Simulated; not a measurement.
Entries from a set of simulations; values are calculated unless marked as measured. Some values are withheld and marked by numbers in brackets.

```
! title: Bands by layer and vacuum level of monolayer Bi2Se3, strain +3 %
! method: DFT, PBEsol, plane-wave PAW, scalar-relativistic; PAW set soft_1
! program: unnamed code
! settings of one run: cutoff 420 eV, 6×6×1 k-mesh, Fermi-Dirac occupations, smearing width 0.02 eV, photon energies (21.2, 100, 1486.7, 5950, 8047.8) eV, gaussian fwhm 0.3 eV, lorentzian fwhm at zero 0.1 eV, lorentzian slope 0.08 eV per eV, sample temperature 300 K, light linear, emission gaussian fwhm 0.3 eV, emission angle 60 deg from the normal, DOS method Gaussian, spectral half width 0.2 eV, supercell matrix ([1, 0, 0], [0, 1, 0], [0, 0, 1]), paw, PAW set soft 1
! cost: 2 runs, 39 s in all on 4 threads of Intel Xeon at 2.50GHz (Skylake/Cascade Lake), shared host (the runs of this entry)
! notes: At 1486.7 eV the valence spectrum has its highest listed peaks within 13 eV at 0.6 eV (Se 4p), 2.0 eV (Se 4p), 2.8 eV (Se 4p), 9.7 eV (mixed, Bi 6s leading) and 11.8 eV (Se 4s), and the deeper Bi 5d line at 22.4 eV is higher still (without the spin–orbit splitting that a measurement shows). Spin–orbit coupling is left out, which matters for the heavy atoms here. The affinity uses the Kohn–Sham gap, which is too small, so the true affinity is lower and the true ionisation potential usually higher.
! ionisation potential: 6.11 eV
! electron affinity (Kohn–Sham): 5.66 eV
CELL_PARAMETERS angstrom
4.26729 0.00000 0.00000
-2.13365 3.69558 0.00000
0.00000 0.00000 21.96618
ATOMIC_POSITIONS crystal
Se 0.33333 0.66667 0.65035
Bi 0.00000 0.00000 0.58321
Se 0.66667 0.33333 0.50000
Bi 0.33333 0.66667 0.41679
Se 0.00000 0.00000 0.34965
```

```
! title: Monolayer HfNCl, strain -4 %: surface electronic structure
! method: DFT, PBEsol, plane-wave PAW, scalar-relativistic; PAW set soft_1
! program: unnamed code
! settings of one run: cutoff 420 eV, 12×12×1 k-mesh, Fermi-Dirac occupations, smearing width 0.02 eV, photon energies (21.2, 40.8, 1253.6, 1486.7, 5950) eV, gaussian fwhm 0.1 eV, lorentzian fwhm at zero 0.05 eV, lorentzian slope 0.05 eV per eV, sample temperature 300 K, light unpolarised, analyser angle 54.7 deg from the beam (unpolarised) or the polarisation (linear), emission gaussian fwhm 0.2 eV, emission angle 30 deg from the normal, DOS method Gaussian, spectral half width 0.15 eV, supercell matrix ([1, 0, 0], [0, 1, 0], [0, 0, 1]), paw, PAW set soft 1
! cost: 2 runs, 36 s in all on 4 threads of Intel Xeon at 2.50GHz (Skylake/Cascade Lake), shared host (the runs of this entry)
! notes: The program’s warnings: xc potential rough in thin density. Spin–orbit coupling is left out, which matters for the heavy atoms here. The affinity uses the Kohn–Sham gap, which is too small, so the true affinity is lower and the true ionisation potential usually higher.
! ionisation potential: 6.40 eV
! electron affinity (Kohn–Sham): [1]
! Hf 5d centre of the filled part above −10 eV, from the plotted curve, layer 3: -3.38 eV
CELL_PARAMETERS angstrom
3.42200 0.00000 0.00000
-1.71100 2.96354 0.00000
0.00000 0.00000 21.20521
ATOMIC_POSITIONS crystal
Cl 0.33333 0.66667 0.65009
Hf 0.66667 0.33333 0.56391
N 0.00000 0.00000 0.54026
N 0.66667 0.33333 0.45974
Hf 0.00000 0.00000 0.43609
Cl 0.33333 0.66667 0.34991
```

Fill in the bracketed values.

[1] electron affinity (Kohn–Sham) (HfNCl): 4.01 eV. The valence top of monolayer HfNCl, strain -4 % lies 6.40 eV below the vacuum and the lowest empty level 4.01 eV.

[Logs are printed without paths, hosts, clocks, repeated set-up lines and the standing remarks that a program may print on its own settings, such as how far it seeks lower states.]

[Hosts, paths, dates, database ids (printed as entryN), source tags and the programs' standing remarks are cut or masked in the printed files.]

[Maps of the electrostatic potential energy from the program leave out the sawtooth potential of an applied field or a dipole correction, so their vacuum need not be flat; work functions include it.]
